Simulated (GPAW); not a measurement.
```python
from gpaw.response.df import DielectricFunction

df = DielectricFunction('full.gpw', frequencies={'type': 'nonlinear', 'domega0': 0.03, 'omega2': 8},
                        ecut=50,
                        eta=0.15,
                        nbands=39,
                        txt='df.txt')
for direction in ['x', 'z']:
    df.get_dielectric_function(xc='RPA', direction=direction, filename=f'df_{direction}.csv')
# title: MoS2: optical spectrum from first principles
# method: DFT, PBE, plane-wave PAW (GPAW data sets), scalar-relativistic, RPA, optical limit
# program: GPAW 26.7.0
# settings: response mesh 11×11×11, line width 0.15 eV, local field cutoff 50 eV, cutoff 500 eV, RPA kernel
# cost: 1 run, 94 s in all on 1 thread of Intel Xeon 6975P-C (Granite Rapids), shared host (the runs of this entry)
# notes: In this version of GPAW the matrix elements of the optical limit are incomplete, which can lower ε − 1 by up to a tenth where first-row anions or d states rule, and shift it by more in d metals. Excitons and phonon-assisted transitions are missing; PBE gaps are as a rule too small, which pulls the onset down and ε∞ up. Distinct maxima of Im ε, read by a parabola through the highest points, lie at 1.90 eV (7.1), 2.94 eV (23) and 10.24 eV (4.1) for E ∥ x.
# electronic dielectric constant ε∞, mean over x, y and z (by symmetry where fewer were run) (RPA): 11.0
# main peak of Im epsilon, first axis: 2.94 eV
```

[Machine, clock and banner lines and Python warnings are left out of the logs.]

[Logs are printed without paths, hosts, clocks, repeated set-up lines and the standing remarks that a program may print on its own settings, such as how far it seeks lower states.]

[Hosts, paths, dates, database ids (printed as entryN), source tags and the programs' standing remarks are cut or masked in the printed files.]
